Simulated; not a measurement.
## Charge state +2 of V_F-Pt_Mg in MgF2 (P4_2/mnm)

How does the lattice of MgF2 (P4_2/mnm) respond to V_F-Pt_Mg at charge +2, and which states lie at the filling edge? The model is a cell of 72 host atoms with 1 site emptied and Pt put on another atom's site.

Calculated with an electronic-structure code; plane-wave PAW DFT, PBEsol; relaxation and single points of a defect supercell at fixed charge in a uniform background.

**1. Set-up**

The cell holds 71 atoms: 23 Mg, 47 F and 1 Pt. Cell: a = 9.279 Å, b = 9.279 Å, c = 9.191 Å, α = 90.0°, β = 90.0°, γ = 90.0°. It derives from MgF2 (space group P4_2/mnm). Nearest the centre at fractional (0.326, 0.674, 0.500): Pt25 at 1.00 Å, F28 at 2.24 Å, F32 at 2.24 Å, F27 at 2.24 Å, F34 at 2.24 Å, Mg61 at 2.75 Å, Mg67 at 2.75 Å, F29 at 2.99 Å. The cell carries charge +2.

As a file:

```xyz
71
Lattice="9.2787 0.0000 0.0000 0.0000 9.2787 0.0000 0.0000 0.0000 9.1909" Properties=species:S:1:pos:R:3 pbc="T T T"
Mg    2.3197    2.3197    1.5318
Mg    0.0000    0.0000    0.0000
F     3.2315    3.2315    0.0000
F     3.7276    0.9118    1.5318
F     1.4079    1.4079    0.0000
F     0.9118    3.7276    1.5318
Mg    2.3197    2.3197    4.5955
Mg    0.0000    0.0000    3.0636
F     3.2315    3.2315    3.0636
F     3.7276    0.9118    4.5955
F     1.4079    1.4079    3.0636
F     0.9118    3.7276    4.5955
Mg    2.3197    2.3197    7.6591
Mg    0.0000    0.0000    6.1273
F     3.2315    3.2315    6.1273
F     3.7276    0.9118    7.6591
F     1.4079    1.4079    6.1273
F     0.9118    3.7276    7.6591
Mg    2.3197    6.9591    1.5318
Mg    0.0000    4.6394    0.0000
F     3.2315    7.8709    0.0000
F     3.7276    5.5512    1.5318
F     1.4079    6.0472    0.0000
F     0.9118    8.3669    1.5318
Pt    2.3197    6.9591    4.5955
Mg    0.0000    4.6394    3.0636
F     3.2315    7.8709    3.0636
F     1.4079    6.0472    3.0636
F     0.9118    8.3669    4.5955
Mg    2.3197    6.9591    7.6591
Mg    0.0000    4.6394    6.1273
F     3.2315    7.8709    6.1273
F     3.7276    5.5512    7.6591
F     1.4079    6.0472    6.1273
F     0.9118    8.3669    7.6591
Mg    6.9591    2.3197    1.5318
Mg    4.6394    0.0000    0.0000
F     7.8709    3.2315    0.0000
F     8.3669    0.9118    1.5318
F     6.0472    1.4079    0.0000
F     5.5512    3.7276    1.5318
Mg    6.9591    2.3197    4.5955
Mg    4.6394    0.0000    3.0636
F     7.8709    3.2315    3.0636
F     8.3669    0.9118    4.5955
F     6.0472    1.4079    3.0636
F     5.5512    3.7276    4.5955
Mg    6.9591    2.3197    7.6591
Mg    4.6394    0.0000    6.1273
F     7.8709    3.2315    6.1273
F     8.3669    0.9118    7.6591
F     6.0472    1.4079    6.1273
F     5.5512    3.7276    7.6591
Mg    6.9591    6.9591    1.5318
Mg    4.6394    4.6394    0.0000
F     7.8709    7.8709    0.0000
F     8.3669    5.5512    1.5318
F     6.0472    6.0472    0.0000
F     5.5512    8.3669    1.5318
Mg    6.9591    6.9591    4.5955
Mg    4.6394    4.6394    3.0636
F     7.8709    7.8709    3.0636
F     8.3669    5.5512    4.5955
F     6.0472    6.0472    3.0636
F     5.5512    8.3669    4.5955
Mg    6.9591    6.9591    7.6591
Mg    4.6394    4.6394    6.1273
F     7.8709    7.8709    6.1273
F     8.3669    5.5512    7.6591
F     6.0472    6.0472    6.1273
F     5.5512    8.3669    7.6591
```

Known beforehand: the electronic dielectric constant, (2.03, 2.03, 2.06), and the static one, (5.73, 5.73, 4.84), from a response run on this crystal (DFPT, PBEsol) at that run's own cell.

The cell's shortest repeat is 9.2 Å.

The run is spin-polarised, with the moment locked to 1 μB.

**2. Relaxing the atoms, PBEsol**

Random displacements of about 0.05 Å break the site symmetry at the start, so that the relaxation can reach a distorted minimum if there is one. Forces are taken at one point at (¼, ¼, ¼). The cell holds 2 electrons fewer than the neutral one, with a uniform background that keeps it neutral on the whole. The electron count is odd, so at least one spin is unpaired; this run locks the moment at 1 μB.

File qp2_M1.relax/input.yaml:

```yaml
crystal:
  lattice:
    - [4.63936861, 0.0, 0.0]
    - [0.0, 4.63936861, 0.0]
    - [0.0, 0.0, 3.06364118]
  atoms:
    - { symbol: Mg, position: [0.5, 0.5, 0.5] }
    - { symbol: Mg, position: [0.0, 0.0, 0.0] }
    - { symbol: F, position: [0.69653738, 0.69653738, 0.0] }
    - { symbol: F, position: [0.80346262, 0.19653738, 0.5] }
    - { symbol: F, position: [0.30346262, 0.30346262, 0.0] }
    - { symbol: F, position: [0.19653738, 0.80346262, 0.5] }
  supercell: [2, 2, 3]
  defects: [{ vacancy: 27 }, { substitution: { at: 24, symbol: Pt } }]
total_charge: 2
basis:
  ecutwfc: 420
  xc_grid: 2
hamiltonian:
  xc: pbesol
  pseudopotentials: { kind: paw, paw: { folder: soft_1 }, xc_functional: pbe }
kpoints:
  mp_grid: { grid: [1, 1, 1], shift: [0.25, 0.25, 0.25] }
magnetization:
  spin_polarized: true
  initial_magnetization: 1
  spin_locking: { lock_magnetization: hard }
scf:
  occupations: { method: fixed }
  max_iter: 80
output:
  forces: true
  charged_corrections:
    epsilon: [2.03, 2.03, 2.06]
    static_epsilon: [5.73, 5.73, 4.84]
    defect_position: [0.325866, 0.674134, 0.5]
relax:
  f_tol: 0.02
  max_steps: 80
  random_displacement: { amplitude: 0.05, seed: 8478 }
checkpoint:
  write: "../qp2_M1.relax.run"
  compress: false
  write_wavefunctions: true
  write_every: 100000
```

The run is started by

```
> dft run input.yaml --threads 4 --pin off --max-ram 15073MiB --backend cpu --events-out ev --progress --plain --runs-dir out
```

Numbers of over 12 decimals in the logs are rounded to 6 here.

Output:

```text
[... repeated set-up lines and file paths are left out, and long positions are rounded to six places ...]
Engine: dft, aarch64-unknown-linux-gnu
Pseudopotentials: kind: paw
Pseudopotential: Mg, paw, valence charge 10, recommended cutoff 420 eV (normal), soft_1/Mg.paw
Pseudopotential: F, paw, valence charge 7, recommended cutoff 420 eV (normal), soft_1/F.paw
Pseudopotential: Pt, paw, valence charge 18, recommended cutoff 420 eV (normal), soft_1/Pt.paw
Functional definition: PBEsol
  exchange = pbesol_x
  correlation = pbesol_c
Crystal: 71 atoms, lattice volume = 791.292 Å³
Basis set: ecut = 420 eV, 15483 PW (Γ), exchange–correlation on 128×128×128 points (8 copies of the dense FFT grid, shifted against one another)
Bands: 359, of which v1, the nominal top of the filled ones, is band 288 counted from 1 (287 counted from 0)
Symmetry: 1 space group operations
k-points: 1
Non-local potential: Mg, projectors of the file, l = 0: 3, l = 1: 2, l = 2: 1
Non-local potential: F, projectors of the file, l = 0: 2, l = 1: 2, l = 2: 1
Non-local potential: Pt, projectors of the file, l = 0: 3, l = 1: 2, l = 2: 2, l = 3: 1
PAW form: soft (Blöchl's): semilocal exchange-correlation on the pseudo side does not see the compensation charge
PAW frozen core: Mg, regenerated for the run's functional, and the local potential with it (the file was generated under x = pbe(κ = 0.804, μ = 0.219515), c = pbe(β = 0.066725))
PAW frozen core: F, regenerated for the run's functional, and the local potential with it (the file was generated under x = pbe(κ = 0.804, μ = 0.219515), c = pbe(β = 0.066725))
PAW frozen core: Pt, regenerated for the run's functional, and the local potential with it (the file was generated under x = pbe(κ = 0.804, μ = 0.219515), c = pbe(β = 0.066725))
PAW one-centre angular grid: Mg, 110 points (default); XC on 64 Gauss nodes
PAW one-centre angular grid: F, 110 points (default); XC on 64 Gauss nodes
PAW one-centre angular grid: Pt, 590 points (default); XC on 64 Gauss nodes
Initial density: superposition of atomic densities (chi_scale 0.1, normalization cell, long waves kept (reshape's long-wave potential 0.43 eV rms))
Starting moments: Σ|m| = 1 μB on 71 of 71 sites
Initial wavefunctions: pseudopotential atomic-orbital guess
Functional: x = pbesol(κ = 0.804, μ = 0.123457), c = pbesol(β = 0.046)
SCF iter   1: F=—  HF=-94130.364074 eV  |F-HF|=—  |Δ(HF+E_count)|=         —  Δρ=6.29e-2 (↑6.06e-2 ↓6.29e-2)  dr2=8.29e1  dr2_m=4.31e-1  M=1.000 μB ∫|m|=1.071 μB  β_m=0.30  ethr=3.10e-3  ⟨swp⟩=5.0  Hψ=2128  notcnv=0  defer=138
preconditioner: auto → Resta (q_TF=auto, 2.587 Å⁻¹)  ε∞=3.1  [insulator: Δε(μ)=0.371 eV  Ē_g=17.895 eV  n_scr=250 (ndim 8)  ℏωp=25.8 eV  f_vac=0.007  ε∞_Penn≈3.1]
spin=Collinear: Resta preconditioning applied to the charge; magnetization (m = ρ↑ − ρ↓) channel mixes plain (no charge-response kernel on spin).
SCF iter   2: F=—  HF=-94111.818850 eV  |F-HF|=—  |Δ(HF+E_count)|=    1.85e1  Δρ=3.70e-2 (↑3.56e-2 ↓3.70e-2)  dr2=3.15e1  dr2_m=2.27e-1  M=1.000 μB ∫|m|=1.068 μB  β_m=0.48  ethr=3.10e-3  ⟨swp⟩=3.0  Hψ=1309  notcnv=0  defer=134
SCF iter   3: F=—  HF=-94103.329328 eV  |F-HF|=—  |Δ(HF+E_count)|=    8.49e0  Δρ=1.35e-2 (↑1.28e-2 ↓1.35e-2)  dr2=5.87e0  dr2_m=3.38e-2  M=1.000 μB ∫|m|=1.054 μB  β_m=0.57  ethr=3.10e-3  ⟨swp⟩=3.0  Hψ=1169  notcnv=0  defer=139
SCF iter   4: F=—  HF=-94101.908828 eV  |F-HF|=—  |Δ(HF+E_count)|=    1.42e0  Δρ=4.49e-3 (↑4.26e-3 ↓4.49e-3)  dr2=5.85e-1  dr2_m=1.28e-3  M=1.000 μB ∫|m|=1.053 μB  β_m=0.61  ethr=1.02e-3  ⟨swp⟩=3.0  Hψ=1064  notcnv=0  defer=139
SCF iter   5: F=—  HF=-94101.815282 eV  |F-HF|=—  |Δ(HF+E_count)|=   9.35e-2  Δρ=1.73e-3 (↑1.67e-3 ↓1.73e-3)  dr2=7.93e-2  dr2_m=4.71e-4  M=1.000 μB ∫|m|=1.054 μB  β_m=0.65  ethr=1.02e-4  ⟨swp⟩=3.0  Hψ=1309  notcnv=0  defer=139
SCF iter   6: F=—  HF=-94101.826814 eV  |F-HF|=—  |Δ(HF+E_count)|=   1.15e-2  Δρ=5.99e-4 (↑5.66e-4 ↓5.99e-4)  dr2=7.92e-3  dr2_m=7.62e-5  M=1.000 μB ∫|m|=1.054 μB  β_m=0.82  ethr=1.38e-5  ⟨swp⟩=3.0  Hψ=967  notcnv=0  defer=139
SCF iter   7: F=—  HF=-94101.836678 eV  |F-HF|=—  |Δ(HF+E_count)|=   9.86e-3  Δρ=2.73e-4 (↑2.66e-4 ↓2.73e-4)  dr2=1.45e-3  dr2_m=5.83e-6  M=1.000 μB ∫|m|=1.054 μB  β_m=0.71  ethr=1.38e-6  ⟨swp⟩=2.0  Hψ=1043  notcnv=0  defer=139
SCF iter   8: F=—  HF=-94101.836596 eV  |F-HF|=—  |Δ(HF+E_count)|=   8.21e-5  Δρ=7.75e-5 (↑7.75e-5 ↓7.75e-5)  dr2=1.18e-4  dr2_m=2.75e-7  M=1.000 μB ∫|m|=1.054 μB  β_m=0.78  ethr=2.52e-7  ⟨swp⟩=2.0  Hψ=1115  notcnv=0  defer=139
SCF iter   9: F=—  HF=-94101.836721 eV  |F-HF|=—  |Δ(HF+E_count)|=   1.24e-4  Δρ=3.51e-5 (↑3.51e-5 ↓3.45e-5)  dr2=2.50e-5  dr2_m=7.72e-8  M=1.000 μB ∫|m|=1.054 μB  β_m=0.71  ethr=2.05e-8  ⟨swp⟩=2.0  Hψ=1118  notcnv=0  defer=139
SCF iter  10: F=-94101.836727 eV  HF=-94101.836727 eV  |F-HF|=1.94e-7  |Δ(HF+E_count)|=   6.82e-6  Δρ=1.80e-5 (↑1.73e-5 ↓1.80e-5)  dr2=6.32e-6  dr2_m=1.62e-8  M=1.000 μB ∫|m|=1.054 μB  ethr=1.74e-9  ⟨swp⟩=4.0  Hψ=2092  notcnv=0
SCF 1 converged in 10 iterations: F = -94101.836727 eV  dr2 = 6.32e-6
  greatest PAW one-centre occupation: 1.000 electrons in one spin orbital (limit 2), on the Mg atom at site 47 (counted from 0), in its partial waves of l = 0
relax step   1: F+E_penalty+E_count = -94101.83672729 eV  Δ(F+E_penalty+E_count) = +0.000e0 eV  max|allowed force component| = 1.735e0 eV/Å  Δτ_max = 0.0000 Å  (10 SCF iters, dr2 threshold 1.00e-5 eV, accepted)
[... the SCF cycles and remarks between the steps are left out from here to the last step ...]
relax step   2: F+E_penalty+E_count = -94103.20838958 eV  Δ(F+E_penalty+E_count) = -1.372e0 eV  max|allowed force component| = 1.037e0 eV/Å  Δτ_max = 0.1208 Å  (6 SCF iters, dr2 threshold 1.00e-4 eV, accepted)
relax step   3: F+E_penalty+E_count = -94103.97717164 eV  Δ(F+E_penalty+E_count) = -7.688e-1 eV  max|allowed force component| = 1.778e-1 eV/Å  Δτ_max = 0.1760 Å  (6 SCF iters, dr2 threshold 6.72e-5 eV, accepted)
relax step   4: F+E_penalty+E_count = -94103.99516157 eV  Δ(F+E_penalty+E_count) = -1.799e-2 eV  max|allowed force component| = 6.736e-2 eV/Å  Δτ_max = 0.0382 Å  (6 SCF iters, dr2 threshold 1.98e-6 eV, accepted)
SCF iter   1: F=—  HF=-94103.993948 eV  |F-HF|=—  |Δ(HF+E_count)|=         —  Δρ=4.40e-4 (↑3.43e-4 ↓4.40e-4)  dr2=1.04e-3  dr2_m=1.17e-4  M=1.000 μB ∫|m|=1.048 μB  β_m=0.30  ethr=1.90e-6  ⟨swp⟩=5.0  Hψ=1517  notcnv=0  defer=139
SCF iter   2: F=—  HF=-94103.993883 eV  |F-HF|=—  |Δ(HF+E_count)|=   6.47e-5  Δρ=3.06e-4 (↑2.36e-4 ↓3.06e-4)  dr2=4.90e-4  dr2_m=5.93e-5  M=1.000 μB ∫|m|=1.048 μB  β_m=0.63  ethr=1.81e-7  ⟨swp⟩=2.0  Hψ=1047  notcnv=0  defer=138
SCF iter   3: F=—  HF=-94103.993863 eV  |F-HF|=—  |Δ(HF+E_count)|=   2.05e-5  Δρ=2.67e-5 (↑2.44e-5 ↓2.67e-5)  dr2=1.14e-5  dr2_m=3.13e-7  M=1.000 μB ∫|m|=1.048 μB  β_m=0.62  ethr=8.52e-8  ⟨swp⟩=2.0  Hψ=1162  notcnv=0  defer=133
SCF iter   4: F=—  HF=-94103.995780 eV  |F-HF|=—  |Δ(HF+E_count)|=   1.92e-3  Δρ=1.09e-5 (↑8.86e-6 ↓1.09e-5)  dr2=1.82e-6  dr2_m=6.10e-8  M=1.000 μB ∫|m|=1.048 μB  β_m=0.66  ethr=1.98e-9  ⟨swp⟩=2.5  Hψ=1138  notcnv=0  defer=132
SCF iter   5: F=—  HF=-94103.995780 eV  |F-HF|=—  |Δ(HF+E_count)|=   1.70e-7  Δρ=3.73e-6 (↑3.73e-6 ↓3.59e-6)  dr2=2.62e-7  dr2_m=2.26e-9  M=1.000 μB ∫|m|=1.048 μB  β_m=0.65  ethr=3.17e-10  ⟨swp⟩=2.0  Hψ=1113  notcnv=0  defer=132
SCF iter   6: F=-94103.995780 eV  HF=-94103.995780 eV  |F-HF|=1.51e-9  |Δ(HF+E_count)|=   2.76e-8  Δρ=1.44e-6 (↑1.05e-6 ↓1.44e-6)  dr2=4.45e-8  dr2_m=1.32e-9  M=1.000 μB ∫|m|=1.048 μB  ethr=1.74e-11  ⟨swp⟩=4.0  Hψ=2216  notcnv=0
SCF 5 converged in 6 iterations: F = -94103.995780 eV  dr2 = 4.45e-8
relax step   5: F+E_penalty+E_count = -94103.99577971 eV  Δ(F+E_penalty+E_count) = -6.181e-4 eV  max|allowed force component| = 1.191e-2 eV/Å  Δτ_max = 0.0074 Å  (6 SCF iters, accepted)
NSCF: frozen V_eff on 1 k-points
the band table was solved once a step of the walk had ended and its energy, with any forces and stress, was formed, with the checks that follow a solve (3012 applications of the Hamiltonian). They found nothing against the state; [...]
SCF converged after 6 iterations
Stability checked in part: among states of this total moment the steps that led to this state did not find it unstable. No probe was made; neither looks for a lower state of another moment (fixed_total_moment; see scf.lower_state_search)
Magnetization: 1.0000 μB (288.0000 up, 287.0000 down)
Absolute magnetization: 1.0491 μB (∫|ρ↑−ρ↓|, with the PAW one-centre terms)
Spin contamination: 0.0012 ħ² per cell (⟨S²⟩ above its minimum at these occupations)
Per-site moments (μB) at R_I (Å): [(1.348724933486081e-5, 0.822885), (1.4067570446571731e-6, 0.820886), (2.90574999004271e-5, 0.818205), [... 68 left out ...]
Free energy (F): -94103.995780 eV
Harris-Foulkes:  -94103.995780 eV  (|F-HF|=1.51e-9)
Internal energy: -94103.995780 eV  (E = F + TS)
E sigma→0 (E₀):  -94103.995780 eV
Fermi energy:    3.081954 (↑ 3.081954, ↓ 2.921231) eV
--- Per-component energies (eV) ---
  E_band       = -9877.535971
  E_kinetic    = 11545.905424
  E_local      = -66916.625896  (includes V_loc(G=0)·N_el)
  E_nonlocal   = 8809.196978
  E_hartree    = 23534.878442
  E_xc         = -4414.708259
  E_vxc        = -5674.192111  (∫ρ·V_xc dr)
  E_paw        = -25328.311022  (= ΣΔE_a)
  E_vpaw       = -4711.610665  (= ΣTr[D̂ρ^β])
  E_aug_tail   = 0.030756  (compensation charges beyond the density's cutoff)
  E_ewald      = -41337.997873
  E_core_change = 3.635670  (= ΣΔE_core)
  E_smearing   = -0.000000  (= −TS)
  E_closure    = 0.000000  (closes the sum)
  E_deformation_potential = 25.926369  (in the stress; not in F)
  Σ components = -94103.995780   (vs F -94103.995780, Δ=0.00e0)
--- Forces (eV/Å), atoms counted from 1 ---
  atom   1  Mg     0.00010841     0.00011618    -0.00067326
  atom   2  Mg    -0.00012273     0.00025289     0.00002732
  [... 16 atoms left out ...]
  atom  19  Mg    -0.00001606    -0.00031286     0.00411657
  [... 5 atoms left out ...]
  atom  25  Pt     0.01189558    -0.01190420    -0.00025047
  [... 1 atom left out ...]
  atom  27  F      0.00006210     0.00188660    -0.00243035
  atom  28  F     -0.00195690     0.00027054    -0.00225696
  atom  29  F     -0.00227140     0.00227630    -0.00007012
  [... 2 atoms left out ...]
  atom  32  F     -0.00005104     0.00159139     0.00220251
  atom  33  F      0.00042386    -0.00033394    -0.00004023
  atom  34  F     -0.00224342     0.00019805     0.00247205
  [... 26 atoms left out ...]
  atom  61  Mg    -0.00081222     0.00054080    -0.00030043
  [... 5 atoms left out ...]
  atom  67  Mg    -0.00075851     0.00041671     0.00034427
  [... 4 atoms left out ...]
  max |Σ_I F_I| component: 1.27e-4 eV/Å
--- Charged-cell corrections in eV (Makov–Payne, q = +2.000 e, ε = [5.730, 5.730, 4.840]) ---
  F (periodic)     = -94103.995780  (uncorrected; the corrections below are reported, never added to it)
  E_corr1          = +1.627891  (monopole, q²α_M/2ε̄L, of the cell on which ε is isotropic)
  F Makov-Payne    = -94102.367889  (F + E_corr1; no measured alignment; for a localised charge, not one spread in a band: unchecked)
  no potential alignment in this run, which stands beside a crystal: run the host's input off dft write-host-input, and read the two finished runs by dft place-levels (neither reads a slab, a wire or a sheet, whose cell leaves a vacuum)
--- Band table (eV) ---
  k-point 0 ↑: bands = ["-95.3075", "-68.3684", "-68.3663", "-68.3076", [... 351 left out ...] "17.9667", "17.9818", "18.0477", "18.0870"]
  k-point 0 ↓: bands = ["-94.9882", "-68.3685", "-68.3663", "-68.3074", [... 351 left out ...] "17.9806", "17.9904", "18.0532", "18.0906"]
--- Relaxed structure (5 steps of the walk, 5 accepted, 0 SCFs on fresh bases) ---
  F+E_penalty+E_count = -94103.99577971 eV   max|allowed force component| = 1.191e-2 eV/Å
  atoms:
    - { symbol: Mg, position: [0.247942, 0.251463, 0.166666] }
    - { symbol: Mg, position: [0.002737, -0.003148, 0.000238] }
    [... 16 atoms left out ...]
    - { symbol: Mg, position: [0.250888, 0.748703, 0.158948] }
    [... 5 atoms left out ...]
    - { symbol: Pt, position: [0.252880, 0.746710, 0.500242] }
    [... 1 atom left out ...]
    - { symbol: F, position: [0.350132, 0.842370, 0.337178] }
    - { symbol: F, position: [0.157276, 0.649399, 0.337168] }
    - { symbol: F, position: [0.092860, 0.906691, 0.500240] }
    [... 2 atoms left out ...]
    - { symbol: F, position: [0.350134, 0.842370, 0.663317] }
    - { symbol: F, position: [0.402139, 0.597472, 0.828052] }
    - { symbol: F, position: [0.157269, 0.649405, 0.663299] }
    [... 26 atoms left out ...]
    - { symbol: Mg, position: [0.515325, 0.484264, 0.317654] }
    [... 5 atoms left out ...]
    - { symbol: Mg, position: [0.515323, 0.484269, 0.682813] }
    [... 4 atoms left out ...]
```

The job ended after 2.2 min (4 threads of Arm Neoverse V2, shared host; peak memory 3.2 GiB; 8.4 min of CPU time).

Relaxation path:

```
step  energy less that of the first step (eV)  largest force component (eV/Å)
   1                                   0.0000                          1.7354
   2                                  -1.3717                          1.0367
   3                                  -2.1404                          0.1778
   4                                  -2.1584                          0.0674
   5                                  -2.1591                          0.0119
```

The atoms that moved most (Å, from the sites as typed, ahead of the random displacement, the mean shift of all atoms taken out):

```
atom      dx      dy      dz  length
Mg61   0.145  -0.145  -0.146   0.252
Mg67   0.145  -0.145   0.146   0.252
 F41   0.047  -0.047  -0.111   0.129
 F53   0.047  -0.047   0.111   0.129
 F47  -0.074   0.074   0.000   0.105
Mg31  -0.078  -0.055  -0.002   0.095
Mg43   0.055   0.078   0.002   0.095
Mg26  -0.078  -0.055   0.002   0.095
```

The largest force component ends at 0.0119 eV/Å, within the tolerance of 0.02 eV/Å. The energy fell by 2.16 eV, counted from the randomly displaced start.

Neighbours of the ideal centre at the end:

```
atom  distance (Å)
Pt25         0.955
 F27         2.174
 F28         2.177
 F32         2.177
 F34         2.180
Mg61         3.000
Mg67         3.003
 F29         3.055
```

[end of part 1 of 2]

[Logs are printed without paths, hosts, clocks, repeated set-up lines and the standing remarks that a program may print on its own settings, such as how far it seeks lower states.]

[Hosts, paths, dates, database ids (printed as entryN), source tags and the programs' standing remarks are cut or masked in the printed files.]

[A defect's name tells the site on which it was built; relaxed atoms can leave that site.]

[For some hosts the program warned that the k-mesh of the response run may be too coarse for force constants and the static dielectric constant; such warnings are not shown here.]
